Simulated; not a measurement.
# Muon sites in Li2Se

Aim: the sites at which an implanted muon comes to rest in Li2Se, and what a muon-spin experiment would see there. The muon is a hydrogen atom in the runs.

Method: DFT, PBE, plane-wave PAW, PAW set soft_1, spin-polarised where the cell is neutral, scalar-relativistic.

**1. The starting structure**

The cell holds 13 atoms: 4 Se, 8 Li and 1 H. Its edges and angles: a = 6.005 Å, b = 6.005 Å, c = 6.005 Å, α = 90.0°, β = 90.0°, γ = 90.0°. It derives from Li2Se. Nearest the centre at fractional (0.008, 0.005, 0.497): H13 at 0.00 Å, Li9 at 2.54 Å, Li6 at 2.57 Å, Li7 at 2.58 Å, Li8 at 2.60 Å, Li12 at 2.60 Å, Li11 at 2.62 Å, Li10 at 2.64 Å. The cell carries charge +1.

As a file:

```cif
data_structure
_symmetry_space_group_name_H-M 'P 1'
_symmetry_Int_Tables_number 1
_cell_length_a 6.0050
_cell_length_b 6.0050
_cell_length_c 6.0050
_cell_angle_alpha 90.000
_cell_angle_beta 90.000
_cell_angle_gamma 90.000
_cell_volume 216.54
loop_
_atom_site_label
_atom_site_type_symbol
_atom_site_fract_x
_atom_site_fract_y
_atom_site_fract_z
_atom_site_occupancy
Se1 Se 0.00000 0.00000 0.00000 1
Se2 Se 0.50000 0.50000 0.00000 1
Se3 Se 0.50000 0.00000 0.50000 1
Se4 Se 0.00000 0.50000 0.50000 1
Li5 Li 0.75000 0.75000 0.75000 1
Li6 Li 0.25000 0.25000 0.75000 1
Li7 Li 0.25000 0.75000 0.25000 1
Li8 Li 0.75000 0.25000 0.25000 1
Li9 Li 0.25000 0.25000 0.25000 1
Li10 Li 0.75000 0.75000 0.25000 1
Li11 Li 0.75000 0.25000 0.75000 1
Li12 Li 0.25000 0.75000 0.75000 1
H13 H 0.00833 0.00500 0.49667 1
```

**2. Start at (0.008, 0.005, 0.497), cell charge +1**

The muon is put into a void, 2.54 Å from the nearest atom. The cell has one electron fewer, as for a bare positive muon.

File input.yaml:

```yaml
crystal:
  lattice:
    - [6.005, 0.0, 0.0]
    - [0.0, 6.005, 0.0]
    - [0.0, 0.0, 6.005]
  atoms:
    - { symbol: Se, position: [0.0, 0.0, 0.0] }
    - { symbol: Se, position: [0.5, 0.5, 0.0] }
    - { symbol: Se, position: [0.5, 0.0, 0.5] }
    - { symbol: Se, position: [0.0, 0.5, 0.5] }
    - { symbol: Li, position: [0.75, 0.75, 0.75] }
    - { symbol: Li, position: [0.25, 0.25, 0.75] }
    - { symbol: Li, position: [0.25, 0.75, 0.25] }
    - { symbol: Li, position: [0.75, 0.25, 0.25] }
    - { symbol: Li, position: [0.25, 0.25, 0.25] }
    - { symbol: Li, position: [0.75, 0.75, 0.25] }
    - { symbol: Li, position: [0.75, 0.25, 0.75] }
    - { symbol: Li, position: [0.25, 0.75, 0.75] }
    - { symbol: H, position: [0.00833, 0.005, 0.49667] }
total_charge: 1
kpoints:
  mp_grid: { grid: [2, 2, 2] }
scf:
  lower_state_search: "off"
  occupations: { method: fermi_dirac, width: 0.02 }
hamiltonian:
  xc: pbe
  pseudopotentials: { kind: paw, paw: { folder: soft_1 } }
output:
  forces: true
# [... lines on directions and stored grids left out ...]
relax:
  f_tol: 0.03
  max_steps: 35
```

Launch:

```bash
dft run input.yaml --threads 4 --pin off --max-ram 8192MiB --backend cpu --events-out ev --progress --plain --runs-dir out
```

Numbers of over 12 decimals in the logs are rounded to 6 here.

The program printed:

```text
Engine: dft, aarch64-unknown-linux-gnu
Pseudopotentials: kind: paw
Pseudopotential: Se, paw, valence charge 16, recommended cutoff 420 eV (normal), soft_1/Se.paw
Pseudopotential: Li, paw, valence charge 3, recommended cutoff 420 eV (normal), soft_1/Li.paw
Pseudopotential: H, paw, valence charge 1, recommended cutoff 420 eV (normal), soft_1/H.paw
Functional definition: PBE
  parameter kappa = 0.804
  parameter beta = 0.066725
  exchange = pbe_x(kappa = kappa, mu = beta*pi^2/3)
  correlation = pbe_c(beta = beta)
Crystal: 13 atoms, lattice volume = 216.540 Å³
Basis set: ecut = 420 eV, 4169 PW (Γ), exchange–correlation on 90×90×90 points (8 copies of the dense FFT grid, shifted against one another)
Bands: 57, of which v1, the nominal top of the filled ones, is band 44 counted from 1 (43 counted from 0)
Symmetry: 1 space group operations
Space group: P1 (ITA 1), of the structure as read, at distance tolerance 6.0e-5 Å
k-points: 8
Non-local potential: Se, projectors of the file, l = 0: 2, l = 1: 2, l = 2: 3, l = 3: 1
Non-local potential: Li, projectors of the file, l = 0: 3, l = 1: 2, l = 2: 1
Non-local potential: H, projectors of the file, l = 0: 2, l = 1: 1
PAW form: soft (Blöchl's): semilocal exchange-correlation on the pseudo side does not see the compensation charge
PAW one-centre angular grid: Se, 590 points (default); XC on 64 Gauss nodes
PAW one-centre angular grid: Li, 110 points (default); XC on 96 Gauss nodes
PAW one-centre angular grid: H, 110 points (default); XC on 64 Gauss nodes
Initial density: superposition of atomic densities (chi_scale 0.1, normalization cell), built separately for each of the 2 bonded fragments (scf.initial_density.interfragment_charge_transfer: auto; true builds it for the cell as a whole; a typed value also counts as a typed key of the start: scf.initial_density.chi_scale says what that changes, if anything)
Initial wavefunctions: pseudopotential atomic-orbital guess
Functional: x = pbe(κ = 0.804, μ = 0.219515), c = pbe(β = 0.066725)
SCF iter   1: F=—  HF=-23546.691241 eV  |F-HF|=—  |Δ(HF+E_count)|=         —  Δρ=4.76e-2  dr2=3.53e0  ethr=3.10e-3  ⟨swp⟩=6.4  Hψ=1656  notcnv=0  defer=9
preconditioner: auto → Resta (q_TF=auto, 2.348 Å⁻¹)  ε∞=3.1  [insulator: Δε(μ)=0.801 eV  Ē_g=9.938 eV  σ=0.020 eV  W_gap=0.66  n_scr=56 (ndim 8)  ℏωp=14.3 eV  f_vac=0.000  D(μ)=8.33/eV (n_scr^D=80)  ε∞_Penn≈3.1]
SCF iter   2: F=—  HF=-23546.516005 eV  |F-HF|=—  |Δ(HF+E_count)|=   1.75e-1  Δρ=2.54e-2  dr2=7.98e-1  ethr=3.10e-3  ⟨swp⟩=2.4  Hψ=650  notcnv=0  defer=41
SCF iter   3: F=—  HF=-23546.464818 eV  |F-HF|=—  |Δ(HF+E_count)|=   5.12e-2  Δρ=5.32e-3  dr2=7.85e-2  ethr=9.06e-4  ⟨swp⟩=3.1  Hψ=845  notcnv=0  defer=41
[...]
relax step   5: F+E_penalty+E_count = -23546.91254345 eV  Δ(F+E_penalty+E_count) = -1.861e-1 eV  max|allowed force component| = 9.123e-1 eV/Å  Δτ_max = 0.1962 Å  (5 SCF iters, dr2 threshold 1.00e-4 eV, accepted)
[...]
relax step  10: F+E_penalty+E_count = -23548.28321922 eV  Δ(F+E_penalty+E_count) = -1.521e-1 eV  max|allowed force component| = 8.691e-2 eV/Å  Δτ_max = 0.1780 Å  (5 SCF iters, dr2 threshold 1.00e-4 eV, accepted)
[...]
relax step  12: F+E_penalty+E_count = -23548.29951014 eV  Δ(F+E_penalty+E_count) = -1.181e-2 eV  max|allowed force component| = 6.453e-3 eV/Å  Δτ_max = 0.0372 Å  (7 SCF iters, accepted)
NSCF: frozen V_eff on 8 k-points
[...]
SCF converged after 7 iterations
Free energy (F): -23548.299510 eV
Harris-Foulkes:  -23548.299510 eV  (|F-HF|=5.10e-9)
Internal energy: -23548.299510 eV  (E = F + TS)
E sigma→0 (E₀):  -23548.299510 eV
Fermi energy:    4.250303 eV
[...]
--- Forces (eV/Å), atoms counted from 1 ---
  atom   1  Se    -0.00018342     0.00083624    -0.00038783
  atom   2  Se    -0.00028761     0.00013301    -0.00007181
  atom   3  Se    -0.00023621     0.00040182     0.00012968
  atom   4  Se    -0.00019547     0.00074039    -0.00029314
  atom   5  Li     0.00090642    -0.00513947     0.00624032
  atom   6  Li     0.00004953    -0.00254687    -0.00162000
  atom   7  Li    -0.00120838     0.00138371     0.00128425
  atom   8  Li     0.00107667     0.00594835    -0.00559092
  atom   9  Li     0.00020217    -0.00242065     0.00161095
  atom  10  Li     0.00088530    -0.00468127    -0.00645287
  atom  11  Li     0.00136175     0.00615507     0.00518935
  atom  12  Li    -0.00156189     0.00126661    -0.00101553
  atom  13  H     -0.00076321    -0.00209526     0.00097863
  max |Σ_I F_I| component: 4.56e-5 eV/Å
--- Band table (eV; the first three rows and the last of 8) ---
  k-point 0: bands = [... 40 lower, 2.0872, 3.0004, 3.2889, 3.2889, 5.1978, 6.1224, 6.6332, 6.8093, ... 9 higher]
  k-point 1: bands = [... 40 lower, 2.2240, 2.4747, 2.5283, 2.5472, 6.3477, 7.5754, 8.1969, 8.3775, ... 9 higher]
  k-point 2: bands = [... 40 lower, 2.2246, 2.4751, 2.5279, 2.5468, 6.3477, 7.5752, 8.1974, 8.3771, ... 9 higher]
  k-point 7: bands = [... 40 lower, 2.8207, 2.9467, 2.9473, 3.0320, 6.7213, 8.3108, 8.3109, 8.4746, ... 9 higher]
--- Relaxed structure (12 steps of the walk, 12 accepted, 0 SCFs on fresh bases) ---
  F+E_penalty+E_count = -23548.29951014 eV   max|allowed force component| = 6.453e-3 eV/Å
  atoms:
    - { symbol: Se, position: [-0.019373, 0.000212692, -0.0002002] }
    - { symbol: Se, position: [0.480641, 0.500245, -0.000206724] }
    - { symbol: Se, position: [0.492053, 0.000219147, 0.499779] }
    - { symbol: Se, position: [-0.019377, 0.500253, 0.499809] }
    - { symbol: Li, position: [0.735512, 0.737377, 0.762584] }
    - { symbol: Li, position: [0.222485, 0.266268, 0.765689] }
    - { symbol: Li, position: [0.222839, 0.734629, 0.234084] }
    - { symbol: Li, position: [0.735188, 0.262743, 0.237232] }
    - { symbol: Li, position: [0.222387, 0.266363, 0.233770] }
    - { symbol: Li, position: [0.735441, 0.737406, 0.237097] }
    - { symbol: Li, position: [0.735222, 0.262787, 0.762455] }
    - { symbol: Li, position: [0.222982, 0.734755, 0.765340] }
    - { symbol: H, position: [0.242330, 0.00174291, 0.499237] }
```

It took 15 s on 4 threads of Arm Neoverse V2, shared host; peak memory 0.65 GiB; 56 s of CPU time.

The steps of the relaxation:

```tsv
step	energy less that of the first step (eV)	largest force component (eV/Å)
1	0.0000	0.1072
2	-0.0279	0.1973
3	-0.1185	0.4134
4	-0.2490	0.6084
5	-0.4351	0.9123
6	-0.7595	1.5277
7	-1.2842	1.8644
8	-1.6100	1.6191
9	-1.6537	2.5506
10	-1.8058	0.0869
11	-1.8103	0.0977
12	-1.8221	0.0065
```

The atoms that moved most (Å):

```tsv
atom	dx	dy	dz	length
H13	1.405	-0.020	0.015	1.405
Li9	-0.166	0.098	-0.097	0.216
Li6	-0.165	0.098	0.094	0.214
Li7	-0.163	-0.092	-0.096	0.210
Li12	-0.162	-0.092	0.092	0.208
Li8	-0.089	0.077	-0.077	0.140
Li10	-0.087	-0.076	-0.077	0.139
Li11	-0.089	0.077	0.075	0.139
```

Final coordinates:

```
Se Li H
1.0
     6.00500    0.00000    0.00000
     0.00000    6.00500    0.00000
     0.00000    0.00000    6.00500
Se Li H
4 8 1
Direct
  0.98063 0.00021 0.99980
  0.48064 0.50025 0.99979
  0.49205 0.00022 0.49978
  0.98062 0.50025 0.49981
  0.73551 0.73738 0.76258
  0.22248 0.26627 0.76569
  0.22284 0.73463 0.23408
  0.73519 0.26274 0.23723
  0.22239 0.26636 0.23377
  0.73544 0.73741 0.23710
  0.73522 0.26279 0.76246
  0.22298 0.73475 0.76534
  0.24233 0.00174 0.49924
```

Nearest to the muon at the end: Se 1.50 Å, Li 2.25 Å, Li 2.26 Å, Li 2.26 Å, Li 2.27 Å, Se 3.38 Å. The second moment of the nuclear dipoles gives a zero-field width Δ of 0.267 μs⁻¹.

**3. Start at (0.008, 0.005, 0.497), neutral cell**

The muon is put into a void, 2.54 Å from the nearest atom. The cell keeps the electron, as for muonium.

input.yaml: that of step 2 with these lines changed.

```diff
@@ -18,4 +18,5 @@
     - { symbol: Li, position: [0.25, 0.75, 0.75] }
-    - { symbol: H, position: [0.00833, 0.005, 0.49667] }
-total_charge: 1
+    - { symbol: H, position: [0.00833, 0.005, 0.49667], spin: 0.8 }
+magnetization:
+  spin_polarized: true
 kpoints:
```

The program printed:

```text
[...]
Crystal: 13 atoms, lattice volume = 216.540 Å³
Basis set: ecut = 420 eV, 4169 PW (Γ), exchange–correlation on 90×90×90 points (8 copies of the dense FFT grid, shifted against one another)
Bands: 58, of which v1, the nominal top of the filled ones, is band 45 counted from 1 (44 counted from 0)
Symmetry: 1 space group operations
[...]
k-points: 8
[...]
Starting moments: Σ|m| = 0.8 μB on 1 of 13 sites
[...]
SCF iter   1: F=—  HF=-23542.939627 eV  |F-HF|=—  |Δ(HF+E_count)|=         —  Δρ=1.57e-2 (↑1.54e-2 ↓1.57e-2)  dr2=1.15e0  dr2_m=1.39e-2  M=0.750 μB ∫|m|=0.760 μB  β_m=0.30  ethr=1.28e-3  ⟨swp⟩=3.9  Hψ=5142  notcnv=0  defer=3
[...]
spin=Collinear: Resta preconditioning applied to the charge; magnetization (m = ρ↑ − ρ↓) channel mixes plain (no charge-response kernel on spin).
[...]
--- Band table (eV; the first three rows and the last of 16) ---
[...]
--- Relaxed structure (3 steps of the walk, 3 accepted, 0 SCFs on fresh bases) ---
  F+E_penalty+E_count = -23542.94631135 eV   max|allowed force component| = 4.746e-3 eV/Å
  atoms:
    - { symbol: Se, position: [-5.2765699453553935e-5, -3.076957320762471e-5, -0.000413683] }
    - { symbol: Se, position: [0.499641, 0.499786, 0.00014244] }
    - { symbol: Se, position: [0.501033, -3.091437413501706e-5, 0.500020] }
    - { symbol: Se, position: [-5.279265692513348e-5, 0.500621, 0.500020] }
    - { symbol: Li, position: [0.752284, 0.752131, 0.747945] }
    - { symbol: Li, position: [0.247398, 0.247266, 0.746909] }
    - { symbol: Li, position: [0.247528, 0.753036, 0.252672] }
    - { symbol: Li, position: [0.752929, 0.247655, 0.252413] }
    - { symbol: Li, position: [0.247139, 0.247007, 0.253062] }
    - { symbol: Li, position: [0.752540, 0.752387, 0.252025] }
    - { symbol: Li, position: [0.752670, 0.247914, 0.747558] }
    - { symbol: Li, position: [0.247787, 0.752776, 0.747300] }
    - { symbol: H, position: [0.0074858, 0.00448396, 0.497016] }
[key lines of the parts left out:]
SCF converged after 6 iterations
Magnetization: 0.7500 μB (44.8750 up, 44.1250 down)
Free energy (F): -23542.946311 eV
Fermi energy:    4.132026 eV
```

Wall time 9 s (4 threads); peak memory 0.69 GiB; 34 s of CPU time.

Step by step:

```tsv
step	energy less that of the first step (eV)	largest force component (eV/Å)
1	0.0000	0.0838
2	-0.0031	0.0731
3	-0.0154	0.0047
```

The atoms that moved most (Å):

```tsv
atom	dx	dy	dz	length
Li9	-0.017	-0.018	0.018	0.031
Li6	-0.016	-0.016	-0.019	0.029
Li7	-0.015	0.018	0.016	0.028
Li8	0.018	-0.014	0.014	0.027
Li12	-0.013	0.017	-0.016	0.027
Li11	0.016	-0.013	-0.015	0.025
Li10	0.015	0.014	0.012	0.024
Li5	0.014	0.013	-0.012	0.022
```

Final coordinates:

```cif
data_structure
_symmetry_space_group_name_H-M 'P 1'
_symmetry_Int_Tables_number 1
_cell_length_a 6.0050
_cell_length_b 6.0050
_cell_length_c 6.0050
_cell_angle_alpha 90.000
_cell_angle_beta 90.000
_cell_angle_gamma 90.000
_cell_volume 216.54
loop_
_atom_site_label
_atom_site_type_symbol
_atom_site_fract_x
_atom_site_fract_y
_atom_site_fract_z
_atom_site_occupancy
Se1 Se 0.99995 0.99997 0.99959 1
Se2 Se 0.49964 0.49979 0.00014 1
Se3 Se 0.50103 0.99997 0.50002 1
Se4 Se 0.99995 0.50062 0.50002 1
Li5 Li 0.75228 0.75213 0.74794 1
Li6 Li 0.24740 0.24727 0.74691 1
Li7 Li 0.24753 0.75304 0.25267 1
Li8 Li 0.75293 0.24765 0.25241 1
Li9 Li 0.24714 0.24701 0.25306 1
Li10 Li 0.75254 0.75239 0.25203 1
Li11 Li 0.75267 0.24791 0.74756 1
Li12 Li 0.24779 0.75278 0.74730 1
H13 H 0.00749 0.00448 0.49702 1
```

Nearest to the muon at the end: Li 2.52 Å, Li 2.54 Å, Li 2.55 Å, Li 2.57 Å, Li 2.57 Å, Li 2.60 Å. The cell's moment is 0.75 μB: the electron is only partly bound, so no coupling is read.

**4. Start at (0.136, 0.074, 0.199), cell charge +1**

The muon is put 1.30 Å from its nearest atom, a rough guess at a bonding site. The cell has one electron fewer, as for a bare positive muon.

input.yaml: that of step 3 with these lines changed.

```diff
@@ -18,5 +18,4 @@
     - { symbol: Li, position: [0.25, 0.75, 0.75] }
-    - { symbol: H, position: [0.00833, 0.005, 0.49667], spin: 0.8 }
-magnetization:
-  spin_polarized: true
+    - { symbol: H, position: [0.13628, 0.07397, 0.19858] }
+total_charge: 1
 kpoints:
@@ -31,3 +30,2 @@
   forces: true
-# [... lines on directions and stored grids left out ...]
 relax:
```

The program printed:

```text
[...]
Crystal: 13 atoms, lattice volume = 216.540 Å³
Basis set: ecut = 420 eV, 4169 PW (Γ), exchange–correlation on 90×90×90 points (8 copies of the dense FFT grid, shifted against one another)
Bands: 57, of which v1, the nominal top of the filled ones, is band 44 counted from 1 (43 counted from 0)
Symmetry: 1 space group operations
[...]
k-points: 8
[...]
SCF iter   1: F=—  HF=-23547.779141 eV  |F-HF|=—  |Δ(HF+E_count)|=         —  Δρ=4.88e-2  dr2=4.41e0  ethr=3.10e-3  ⟨swp⟩=7.0  Hψ=1851  notcnv=0  defer=16
[...]
SCF iter   8: F=-23547.117672 eV  HF=-23547.117672 eV  |F-HF|=4.85e-7  |Δ(HF+E_count)|=   1.10e-5  Δρ=1.85e-5  dr2=1.04e-6  ethr=7.16e-9  ⟨swp⟩=2.1  Hψ=1629  notcnv=0
SCF 1 converged in 8 iterations: F = -23547.117672 eV  dr2 = 1.04e-6
[...]
atom  12  Li    -0.00180030     0.00076018    -0.00086938
  atom  13  H      0.00161478     0.00073702    -0.00192312
  max |Σ_I F_I| component: 2.02e-4 eV/Å
--- Relaxed structure (11 steps of the walk, 11 accepted, 0 SCFs on fresh bases) ---
  F+E_penalty+E_count = -23548.29956334 eV   max|allowed force component| = 1.908e-3 eV/Å
  atoms:
    - { symbol: Se, position: [0.010613, 0.00574245, -0.014668] }
    - { symbol: Se, position: [0.510580, 0.505733, -0.0029735] }
    - { symbol: Se, position: [0.510585, 0.00568217, 0.496895] }
    - { symbol: Se, position: [0.010558, 0.505724, 0.496884] }
    - { symbol: Li, position: [0.747677, 0.742851, 0.742162] }
    - { symbol: Li, position: [0.273669, 0.268790, 0.741942] }
    - { symbol: Li, position: [0.276110, 0.740135, 0.254713] }
    - { symbol: Li, position: [0.744775, 0.271467, 0.254835] }
    - { symbol: Li, position: [0.276096, 0.271209, 0.254630] }
    - { symbol: Li, position: [0.744770, 0.739894, 0.254904] }
    - { symbol: Li, position: [0.747663, 0.268641, 0.742103] }
    - { symbol: Li, position: [0.273653, 0.742690, 0.742053] }
    - { symbol: H, position: [0.00953067, 0.00541326, 0.235100] }
[key lines of the parts left out:]
SCF converged after 3 iterations
Free energy (F): -23548.299563 eV
Fermi energy:    4.251443 eV
```

Wall time 10 s (4 threads); peak memory 0.64 GiB; 38 s of CPU time.

[end of part 1 of 2]

[Logs are printed without paths, hosts, clocks, repeated set-up lines and the standing remarks that a program may print on its own settings, such as how far it seeks lower states.]

[Hosts, paths, dates, database ids (printed as entryN), source tags and the programs' standing remarks are cut or masked in the printed files.]
